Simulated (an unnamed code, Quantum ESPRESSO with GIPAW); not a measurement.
# C_Q, η_Q and the second-order shift of 71Ga in GaCl3

A plane-wave PAW calculation (PBEsol, the unnamed code) gives this electric field gradient, in 10²¹ V/m² and Cartesian axes, at one Ga site of GaCl3 (atom 1; GaCl4; site symmetry m):

```
     -7.0943        0.0000        5.1867
      0.0000        9.5178        0.0000
      5.1867        0.0000       -2.4235
```

71Ga has spin 3/2, Q = 0.107 barn and |γ|/2π = 13.0208 MHz/T. The cell is the C2/m form of a database entry, atoms and cell relaxed, static and at 0 K. 

**Task.** Find C_Q, η_Q and ν_Q, and the shift and width of the central transition under fast MAS at 16.4 T and 20 T.

1. The tensor is symmetric and traceless. Its eigenvalues, ordered by size, are V_xx = 0.9293, V_yy = 9.5178 and V_zz = -10.4471.

2. η_Q = (V_xx − V_yy)/V_zz = 0.822.

3. C_Q = eQV_zz/h. One unit of 10²¹ V/m² with one barn gives 24.18 MHz, so C_Q = 24.18 × 0.107 × −10.4471 = -27.029 MHz. A spectrum shows its size, not its sign.

4. ν_Q = 3C_Q/[2I(2I−1)] = 13.515 MHz in size, and P_Q = |C_Q|√(1 + η²/3) = 29.919 MHz.

5. The resonances lie at ν0 = 213.54 and 260.42 MHz, so ν_Q/ν0 is 0.063 at most and second order holds. The centre of gravity moves by δ_Q = −(3/40)(P_Q/ν0)² F × 10⁶ ppm, with F = [I(I+1) − 3/4]/[I²(2I−1)²] = 0.3333: -491 ppm at 16.4 T and -330 ppm at 20 T.

6. Summing the second-order term over orientations gives a full width of 1109 ppm (237 kHz) and 746 ppm (194 kHz). In ppm both fall as 1/B²: (16.4/20)² = 0.672. The spinning rate must pass the static width for this shape to show cleanly.

The run (unnamed code, SCF and fields at the nuclei, PBEsol, GaCl3, 8 atoms, k-mesh 3×3×3, cutoff 420 eV) took 2 s on 4 threads of Arm Neoverse V1, shared host.

[Banner, clock, file and message-heading lines were taken out of the pw.x and gipaw.x logs.]

[Logs are printed without paths, hosts, clocks, repeated set-up lines and the standing remarks that a program may print on its own settings, such as how far it seeks lower states.]

[Hosts, paths, dates, database ids (printed as entryN), source tags and the programs' standing remarks are cut or masked in the printed files.]

[This study's Quantum ESPRESSO runs used a patched development version (8.0dev).]
